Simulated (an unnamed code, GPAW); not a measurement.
# Polarisability and absorbance of two-dimensional YCl (model structure), part 2 of 2

A sheet has no bulk dielectric constant, so the results for YCl (model structure) are given per area. The structure is a model built here, which may or may not match a known phase. The cell is first relaxed with the unnamed code.

GPAW 26.7.0; DFT, LDA, plane-wave PAW (GPAW data sets), scalar-relativistic, RPA, optical limit.

So far: The structure; Relaxation.

### Step 3. Ground state

First the ground state: is it a metal or has it a gap?

This step: DFT, LDA, plane-wave PAW (GPAW data sets), scalar-relativistic, ground state (GPAW 26.7.0).

The cell differs from the one that the last finished run ended in (c 36.171 → 21.801 Å).

Contents of gs.py:

```python
from ase import Atoms
from ase.dft.bandgap import bandgap
from gpaw import GPAW, PW, FermiDirac

atoms = Atoms(['Y', 'Y', 'Cl', 'Cl'],
              cell=[[3.612903756898, -0.000000000029, 0.000000000000],
                    [1.806451878474, 3.128866434887, 0.000000000000],
                    [0.000000000000, 0.000000000000, 21.801412000000]],
              scaled_positions=[[0.666666666667, 0.666666666667, 0.436029701800],
                                [0.333333333333, 0.333333333333, 0.563970298200],
                                [0.000000000000, 1.000000000000, 0.356446126000],
                                [1.000000000000, 0.000000000000, 0.643553874000]],
              pbc=[True, True, False])
atoms.calc = GPAW(mode=PW(400), xc='LDA', kpts={'size': (7, 7, 1), 'gamma': True},
                  occupations=FermiDirac(0.05), maxiter=150, txt='gs.txt')
print('energy (eV)', atoms.get_potential_energy())
print('Fermi level (eV)', atoms.calc.get_fermi_level())
print('valence electrons', atoms.calc.get_number_of_electrons())
print('gap (eV)', bandgap(atoms.calc, output=None)[0])
print('direct gap (eV)', bandgap(atoms.calc, direct=True, output=None)[0])
atoms.calc.write('gs.gpw')
```

Command:

```
> OMP_NUM_THREADS=1 python gs.py
```

Numbers of over 12 decimals in the logs are rounded to 6 here.

Log:

```text
__  _  _
 | _ |_)|_||  |
 |__||  | ||/\| - 26.7.0

Versions:
  Python: 3.12.14
  ASE:    3.29.0
  Numpy:  2.5.5
  Scipy:  1.18.1
  Libxc:  7.0.0

Input parameters:
  mode=PW(ecut=400.0),
  kpts=MonkhorstPack(size=(7, 7, 1), gamma=True),
  maxiter=150,
  occupations=Occupations(name='fermi-dirac', width=0.05, fixmagmom=False),
  xc=XC(name='LDA')

Diagonalizing LCAO Hamiltonian
Converting LCAO to pw mode

           Cl

        Y

            Y

         Cl

Atoms  # Å, Bohr magnetons
|   | symbol |        x |         y |         z |    initial magnetic moments |
| 0 |      Y | 3.612904 |  2.085911 |  9.506063 | ( 0.0000,  0.0000,  0.0000) |
| 1 |      Y | 1.806452 |  1.042955 | 12.295349 | ( 0.0000,  0.0000,  0.0000) |
| 2 |     Cl | 1.806452 |  3.128866 |  7.771029 | ( 0.0000,  0.0000,  0.0000) |
| 3 |     Cl | 3.612904 | -0.000000 | 14.030383 | ( 0.0000,  0.0000,  0.0000) |

Unit cell  # Å
| periodic |        x |         y |         z |   lengths |    angles |
|      yes | 3.612904 | -0.000000 |  0.000000 |  3.612904 | 90.000000 |
|      yes | 1.806452 |  3.128866 |  0.000000 |  3.612904 | 90.000000 |
|       no | 0.000000 |  0.000000 | 21.801412 | 21.801412 | 60.000000 |

Number of symmetries: 12
Symmetry operations  # r_c * U_cc + t_c -> r_c
|    | kind |            matrix            |
|  0 |  C2  |  1, 0, 0,  1,-1, 0,  0, 0,-1 |
|  1 |  E   |  1, 0, 0,  0, 1, 0,  0, 0, 1 |
|  2 |  S6  |  1,-1, 0,  1, 0, 0,  0, 0,-1 |
|  3 |  σ   |  1,-1, 0,  0,-1, 0,  0, 0, 1 |
|  4 |  σ   |  0, 1, 0,  1, 0, 0,  0, 0, 1 |
|  5 |  S6  |  0, 1, 0, -1, 1, 0,  0, 0,-1 |
|  6 |  C3  |  0,-1, 0,  1,-1, 0,  0, 0, 1 |
|  7 |  C2  |  0,-1, 0, -1, 0, 0,  0, 0,-1 |
|  8 |  C2  | -1, 1, 0,  0, 1, 0,  0, 0,-1 |
|  9 |  C3  | -1, 1, 0, -1, 0, 0,  0, 0, 1 |
| 10 |  i   | -1, 0, 0,  0,-1, 0,  0, 0,-1 |
| 11 |  σ   | -1, 0, 0, -1, 1, 0,  0, 0, 1 |

BZ-sampling:
  Number of BZ points: 49
  Number of IBZ points: 8

  Monkhorst-Pack size: [7, 7, 1]
  Monkhorst-Pack shift: [0, 0, 0]

K-points  # in reciprocal-cell coordinates
|   |                                coordinates |     weight |
| 0 | (  0.00000000,   0.00000000,   0.00000000) | 0.02040816 |
| 1 | (  0.14285714,   0.14285714,   0.00000000) | 0.12244898 |
| 2 | (  0.28571429,   0.14285714,   0.00000000) | 0.12244898 |
| 3 | (  0.28571429,   0.28571429,   0.00000000) | 0.12244898 |
| 4 | (  0.42857143,  -0.28571429,   0.00000000) | 0.12244898 |
| 5 | (  0.42857143,  -0.14285714,   0.00000000) | 0.12244898 |
| 6 | (  0.42857143,   0.28571429,   0.00000000) | 0.24489796 |
| 7 | (  0.42857143,   0.42857143,   0.00000000) | 0.12244898 |

Plane wave coefficients: 4494
Cutoff: 400.0 eV

Spin-components: 1 (collinear spins)
Bands:           26
Projectors:      22
Spin-degeneracy: 2
Datatype:        complex128

Parallelization:
  kpt:    1
  domain: 1
  band:   1

Density:
  Valence electrons: 36.0
  Components: 1
  Grid points: [ 18  18 105]
  Charge: 0.0  # |e|

Potential:
  Grid points: [ 18  18 105]

species:
  Y:
    name:    Yttrium
    id:
    Z:       39.0
    valence: 11
    core:    28
    charge:  0.0  # [|e|]
    compensation charges:
      type: gauss
      rc: 0.40  # [Å]
      lmax: 2
    cutoffs:
      filter: 2.39  # [Å]
      core: 1.70  # [Å]
    projectors
    | kind |    occ | energy [eV] | rcut [Å] |
    |   4s |  2.000 |     -47.976 |    1.328 |
    |   5s |  2.000 |      -4.228 |    1.328 |
    |   4p |  6.000 |     -27.951 |    1.318 |
    |   5p |  0.000 |      -1.496 |    1.318 |
    |   4d |  1.000 |      -2.645 |    1.286 |
    |    d |        |      24.567 |    1.286 |

    Using partial waves for Y as LCAO basis

  Cl:
    name:    Chlorine
    id:
    Z:       17.0
    valence: 7
    core:    10
    charge:  0.0  # [|e|]
    compensation charges:
      type: gauss
      rc: 0.25  # [Å]
      lmax: 2
    cutoffs:
      filter: 1.40  # [Å]
      core: 1.49  # [Å]
    projectors
    | kind |    occ | energy [eV] | rcut [Å] |
    |   3s |  2.000 |     -20.688 |    0.794 |
    |   3p |  5.000 |      -8.701 |    0.794 |
    |    s |        |       6.523 |    0.794 |
    |    p |        |      18.511 |    0.794 |
    |    d |        |       0.000 |    0.794 |

    Using partial waves for Cl as LCAO basis

Reference energy: -209014.032113  # eV

eigensolver:
  PPCG
  Converge bands: occupied
  niter=2

density mixing:
  MSR1-Mixer
  Pratt-step length: 0.05
  Maximum mixing coefficient: 0.75
  Old densities: 10
  SVD Regularization: 0.005
  Good broyden scale: 1.0
  Trust region scale: 1.0
  Backstep threshold: 4.0
  History deletion threshold: 6.0
  Fourier metric: weight=20.0, sigma=0.015

occupation numbers:
  Fermi-Dirac:
    width: 0.0500  # eV

poisson solver:
  ecut: 3200.0  # eV

xc functional:
  name: None

convergence criteria:
- Maximum [total energy] change in last 3 cyles: 0.0005 eV / valence electron
- Maximum integral of absolute [dens]ity change: 0.0001 electrons / valence electron
- Maximum integral of absolute [eigenst]ate change: 4e-08 eV^2 / valence electron
maximum number of iterations: 150

SCF iterations
|iter     |      energy | eigst |  dens |
|iter:   1||  -21.323233 | -0.19 |       |
|iter:   2||  -21.191953 | -1.66 | -1.27 |
|iter:   3||  -20.856332 | -1.37 | -1.33 |
|iter:   4||  -20.847791 | -2.43 | -1.75 |
|iter:   5||  -20.847681c| -3.58 | -2.07 |
|iter:   6||  -20.847866c| -4.51 | -2.86 |
|iter:   7||  -20.847767c| -5.73 | -3.46 |
|iter:   8||  -20.847787c| -6.40 | -3.81 |
|iter:   9||  -20.847790c| -7.63c| -4.45c|

Converged in 9 steps
Energy contributions relative to reference atoms: (reference = -209014.032113)

Energy contributions:
  Kinetic:          14.830140
  Coulomb:         -13.735333
  Zero:             -0.401156
  External:          0.000000
  Xc:              -21.515168
  Entropy:          -0.052547
  Spinorbit:         0.000000
  ----------------------------
  Free energy:     -20.874063
  Extrapolated:    -20.847790

dipole moment: (-40.596788, -23.438566, 0.000031)  # |e|*Ang

Fermi level: -0.385
Eigenvalues  # (at kpt = [0.000, 0.000, 0.000])
| band index |      eig [eV] | occ [0-2] |
|          0 |       -42.895 |     2.000 |
|        ... |               |           |
|         10 |        -5.994 |     2.000 |
|         11 |        -5.754 |     2.000 |
|         12 |        -4.313 |     2.000 |
|         13 |        -4.313 |     2.000 |
|         14 |        -4.285 |     2.000 |
|         15 |        -4.285 |     2.000 |
|         16 |        -2.310 |     2.000 |
|         17 |        -0.708 |     1.997 |
|         18 |         1.305 |     0.000 |
|         19 |         1.442 |     0.000 |
|         20 |         1.442 |     0.000 |
|         21 |         2.013 |     0.000 |
|         22 |         2.013 |     0.000 |
|         23 |         2.760 |     0.000 |
|         24 |         2.760 |     0.000 |
|         25 |         2.914 |     0.000 |

No gap
No difference between direct/indirect transitions
vacuum-level: 4.529  # V

--- standard output ---
energy (eV) -20.847790
Fermi level (eV) -0.384979
valence electrons 36.0
gap (eV) 0.0
direct gap (eV) 0.0
```

This step gave:

```
energy       : -20.85 eV
Fermi energy : -0.3850 eV
electrons    : 36
```

There are states at the Fermi level within the smearing, so the occupations stay smeared and the carriers get a Drude term.

### Step 4. Bands for the response

The response needs many more empty bands than the density does.

This step: DFT, LDA, plane-wave PAW (GPAW data sets), scalar-relativistic, bands at fixed density (GPAW 26.7.0).

Contents of nscf.py:

```python
from ase.dft.bandgap import bandgap
from gpaw import GPAW, FermiDirac

calc = GPAW('gs.gpw').fixed_density(kpts={'size': (24, 24, 1), 'gamma': True}, nbands=68, convergence={'bands': 62},
                                    occupations=FermiDirac(0.05), txt='nscf.txt')
print('gap (eV)', bandgap(calc, output=None)[0])
print('direct gap (eV)', bandgap(calc, direct=True, output=None)[0])
print('top band over the Fermi level (eV)', min(calc.get_eigenvalues(kpt=k)[61] for k in range(len(calc.get_ibz_k_points()))) - calc.get_fermi_level())
calc.write('full.gpw', mode='all')
```

Command:

```
> OMP_NUM_THREADS=1 python nscf.py
```

Log:

```text
Diagonalizing LCAO Hamiltonian
Converting LCAO to pw mode
convergence criteria:
- Maximum integral of absolute [eigenst]ate change: 4e-08 eV^2 / valence electron
maximum number of iterations: 150

SCF iterations
|iter     |      energy | eigst |  dens |
|iter:   1||             | +3.21 |       |
|iter:   2||             | +2.00 |       |
|iter:   3||             | +1.08 |       |
|iter:   4||             | +0.05 |       |
|iter:   5||             | -0.72 |       |
|iter:   6||             | -1.44 |       |
|iter:   7||             | -2.04 |       |
|iter:   8||             | -2.64 |       |
|iter:   9||             | -3.16 |       |
|iter:  10||             | -3.69 |       |
|iter:  11||             | -4.15 |       |
|iter:  12||             | -4.62 |       |
|iter:  13||             | -5.02 |       |
|iter:  14||             | -5.44 |       |
|iter:  15||             | -5.81 |       |
|iter:  16||             | -6.19 |       |
|iter:  17||             | -6.54 |       |
|iter:  18||             | -6.86 |       |
|iter:  19||             | -7.03 |       |
|iter:  20||             | -7.18 |       |
|iter:  21||             | -7.29 |       |
|iter:  22||             | -7.45c|       |
SCF steps: 22
  __  _  _
 | _ |_)|_||  |
 |__||  | ||/\| - 26.7.0

Versions:
  Python: 3.12.14
  ASE:    3.29.0
  Numpy:  2.5.5
  Scipy:  1.18.1
  Libxc:  7.0.0

Input parameters:
  mode=PW(ecut=400.0),
  convergence={'bands': 62},
  gpts=array([ 18,  18, 105]),
  kpts=MonkhorstPack(size=(24, 24, 1), gamma=True),
  maxiter=150,
  nbands=68,
  occupations=Occupations(name='fermi-dirac', width=0.05, fixmagmom=False),
  parallel={},
  xc=XC(name='LDA')

--- standard output ---
gap (eV) 0.0
direct gap (eV) 0.0
top band over the Fermi level (eV) 16.230445
```

### Step 5. Dielectric function, RPA

Transitions between filled and empty bands, summed over the zone, give the optical response, so mesh, band count and broadening shape it.

The induced potential is part of this response.

This step: DFT, LDA, plane-wave PAW (GPAW data sets), scalar-relativistic, RPA, optical limit (GPAW 26.7.0).

Contents of df.py:

```python
from gpaw.response.df import DielectricFunction

df = DielectricFunction('full.gpw', frequencies={'type': 'nonlinear', 'domega0': 0.03, 'omega2': 8},
                        ecut=80,
                        eta=0.1,
                        nbands=62,
                        truncation='2D',
                        rate=0.03,
                        txt='df.txt')
for direction in ['x', 'z']:
    df.get_polarizability(xc='RPA', direction=direction, filename=f'df_{direction}.csv')
```

Command:

```
> OMP_NUM_THREADS=1 python df.py
```

Log:

```text
Using integrator: PointIntegrator
NonLinearFrequencyDescriptor(from 0.000 to 62.066 eV, 492 points)
Nonperiodic BCs:  [False False  True]
Using integrator: PointIntegrator
NonLinearFrequencyDescriptor(from 0.000 to 62.066 eV, 492 points)
Nonperiodic BCs:  [False False  True]
Using integrator: PointIntegrator

Calculating chi0 body with:
    Ground state adapter containing:
    Number of spins: 1
    Number of kpoints: 576
    Number of irreducible kpoints: 61
    Number of completely occupied states: 16
    Number of partially occupied states: 19

    Linear response parametrization:
    q_c: [0.0, 0.0, 0.0]
    Number of frequency points: 492
    Planewave cutoff: 80.0
    Number of bands: 62
    Number of planewaves: 421
    Broadening (eta): 0.1

Integrating chi0 body.

Symmetries of q_c:
    Direct symmetries (Uq -> q): 12
    Indirect symmetries (TUq -> q): 0
In total 12 allowed symmetries.

61 groups of equivalent kpoints. 89.409722% reduction.

Integral kind: spectral function

Calculating chi0 optical extensions with:
    Ground state adapter containing:
    Number of spins: 1
    Number of kpoints: 576
    Number of irreducible kpoints: 61
    Number of completely occupied states: 16
    Number of partially occupied states: 19

    Linear response parametrization:
    Number of frequency points: 492
    Planewave cutoff: 80.0
    Number of bands: 62
    Number of planewaves: 421
    Broadening (eta): 0.1
Integrating chi0 head and wings.

Symmetries of q_c:
    Direct symmetries (Uq -> q): 12
    Indirect symmetries (TUq -> q): 0
In total 12 allowed symmetries.

61 groups of equivalent kpoints. 89.409722% reduction.

Integral kind: spectral function wings

Calculating drude chi0 with:
    Number of frequency points:492
    Plasma frequency decay rate: 0.03 eV

    Ground state adapter containing:
    Number of spins: 1
    Number of kpoints: 576
    Number of irreducible kpoints: 61
    Number of completely occupied states: 16
    Number of partially occupied states: 19

Symmetries of q_c:
    Direct symmetries (Uq -> q): 12
    Indirect symmetries (TUq -> q): 0
In total 12 allowed symmetries.

61 groups of equivalent kpoints. 89.409722% reduction.

Integral kind: intraband
Plasma frequency:
[[0.92+0.j 0.  +0.j 0.  +0.j]
 [0.  +0.j 0.92+0.j 0.  +0.j]
 [0.  +0.j 0.  +0.j 0.01-0.j]]
```

Numbers from this step:

* strongest absorbance peak: 5.659 eV
* peak absorbance: 12.63 %

Some rows of df_x.csv (energy; Re and Im without local fields; Re and Im with them):

```text
0.000000, 1713.168291, 0.000000, 1709.590828, 0.000000
0.460735, -10.881380, 23.740502, -9.745015, 23.725722
0.943989, -2.898940, 3.044135, -3.530243, 3.255213
1.451455, 2.514350, 1.791342, 1.593636, 1.432066
1.984998, 3.292593, 2.554468, 2.961710, 2.158897
2.546682, 4.020976, 5.355968, 4.137978, 4.595162
3.138794, 0.194690, 5.361271, 0.375264, 5.426338
3.763875, -0.019315, 1.838116, -0.347271, 2.143593
4.424758, 2.036491, 1.651260, 1.469281, 1.580264
5.124608, 2.350801, 2.781317, 1.909683, 2.433437
5.866977, 0.074936, 3.442355, 0.068023, 3.241979
6.655862, 0.003267, 2.485623, -0.409543, 2.591534
7.495775, 0.258135, 2.038645, -0.073767, 1.672080
8.391833, 0.374858, 2.367758, 0.091718, 1.929296
9.349861, -0.261920, 2.502227, -0.396809, 1.985883
10.376517, -0.200763, 1.706055, -0.497326, 1.368192
11.479449, -0.858873, 1.411832, -0.852346, 1.147957
12.667487, -0.321689, 1.291144, -0.367246, 0.713031
13.950874, -0.837401, 1.260527, -0.446817, 0.849146
15.341572, -0.782495, 0.803954, -0.423919, 0.621590
```

Table of absorbance of the free sheet, E ∥ x by photon energy; read off at these points:

| photon energy (eV) | absorbance of the free sheet, E ∥ x (%) |
| --- | --- |
| 0.50 | 6.30 |
| 1.00 | 1.66 |
| 1.50 | 1.38 |
| 2.00 | 2.66 |
| 2.50 | 6.33 |
| 3.00 | 9.72 |
| 3.10 | 9.80 |
| 3.50 | 7.05 |
| 4.00 | 3.74 |
| 4.50 | 4.58 |
| 5.00 | 6.74 |
| 5.50 | 11.4 |
| 5.66 | 12.6 |
| 6.00 | 10.6 |
| 6.50 | 9.53 |
| 7.00 | 8.32 |
| 7.50 | 7.37 |
| 8.00 | 8.64 |
| 8.50 | 9.94 |
| 8.70 | 10.3 |
| 9.00 | 9.66 |
| 9.28 | 10.6 |
| 9.50 | 10.2 |
| 10.00 | 9.12 |
| 10.50 | 8.62 |
| 11.00 | 8.40 |
| 11.25 | 9.12 |
| 11.50 | 7.61 |
| 12.00 | 5.68 |
| 12.50 | 5.71 |
| 13.00 | 6.92 |
| 13.50 | 7.27 |
| 14.00 | 6.94 |
| 14.50 | 6.81 |
| 15.00 | 5.85 |
| 15.50 | 5.77 |
| 16.00 | 5.59 |

Table of Im polarisability per area by photon energy; read off at these points:

```csv
photon energy (eV),E ∥ x (Å),E ∥ z (Å)
0.50,21.2,0.0128
1.00,2.66,0.00583
1.50,1.46,0.00705
2.00,2.15,0.0103
2.50,4.25,0.0240
2.90,5.88,0.0393
3.00,5.65,0.0568
3.50,3.41,0.0484
4.00,1.52,0.0762
4.50,1.68,0.0486
5.00,2.27,0.0567
5.50,3.68,0.0580
5.66,4.03,0.0543
6.00,3.11,0.0767
6.50,2.55,0.0662
7.00,2.04,0.0613
7.50,1.67,0.0611
8.00,1.86,0.157
8.50,2.05,0.206
8.70,2.09,0.184
9.00,1.87,0.187
9.50,1.88,0.266
10.00,1.58,0.245
10.50,1.41,0.257
11.00,1.31,0.344
11.50,1.13,0.429
12.00,0.789,0.340
12.50,0.762,0.515
13.00,0.899,0.701
13.50,0.914,0.721
14.00,0.837,1.09
14.13,0.820,1.18
14.50,0.793,0.994
15.00,0.652,0.937
15.50,0.621,0.707
16.00,0.582,0.679
```

Re polarisability per area against photon energy:

```
photon energy (eV)  E ∥ x (Å)  E ∥ z (Å)
               0.5      -10.8      0.563
               1.0      -2.71      0.556
               1.5       1.87      0.566
               2.0       2.98      0.577
               2.5       4.45      0.586
               3.0       1.30      0.600
               3.5     -0.826      0.586
               4.0      0.398      0.581
               4.5       1.60      0.565
               5.0       1.72      0.591
               5.5       1.69      0.592
               6.0      0.170      0.629
               6.5     -0.184      0.604
               7.0     -0.371      0.633
               7.5    -0.0670      0.688
               8.0      0.163      0.750
               8.5     0.0317      0.720
               9.0     -0.146      0.730
               9.5     -0.446      0.687
              10.0     -0.715      0.709
              10.5     -0.458      0.770
              11.0     -0.607      0.813
              11.5     -0.839      0.707
              12.0     -0.628      0.825
              12.5     -0.490      0.846
              13.0     -0.261      0.832
              13.5     -0.465      0.839
              14.0     -0.449      0.710
              14.5     -0.470      0.235
              15.0     -0.482      0.103
              15.5     -0.384     0.0228
              16.0     -0.467     0.0105
```

The most distinct maxima of the absorbance of the free sheet, E ∥ x lie at 3.10, 5.66, 9.28 and 13.34 eV, the highest at 5.66 eV. 

### Step 6. Results

- strongest absorbance peak: 5.66 eV
- peak absorbance: 12.6 %

**Reading.** At this level (LDA, RPA) the YCl sheet is metallic or nearly so and absorbs 3.1 % of green light at normal incidence. In the base run the highest peak of the absorbance, the carriers’ rise at the lowest energies apart, is 12.6 % of normally incident light, at 5.66 eV (E ∥ x, up to 16 eV). The carriers' damping of 0.03 eV is typed, not computed; it shapes the response at the lowest energies. The sum runs over mesh points, so small or evenly spaced maxima can still be ripples of the mesh. The curves end at 16 eV, about where the summed bands run out. GPAW gives the polarisability directly, with the Coulomb interaction cut off across the sheet. In this version of GPAW the matrix elements of the optical limit are incomplete, which can lower ε − 1 by up to a tenth where first-row anions or d states rule, and shift it by more in d metals. GPAW's carrier term has the form −ωp²/(ω + i·rate)², which damps like twice the rate and fails at low energy, so the curves leave the lowest energies out.

[Machine, clock and banner lines and Python warnings are left out of the logs.]

[Logs are printed without paths, hosts, clocks, repeated set-up lines and the standing remarks that a program may print on its own settings, such as how far it seeks lower states.]

[Hosts, paths, dates, database ids (printed as entryN), source tags and the programs' standing remarks are cut or masked in the printed files.]
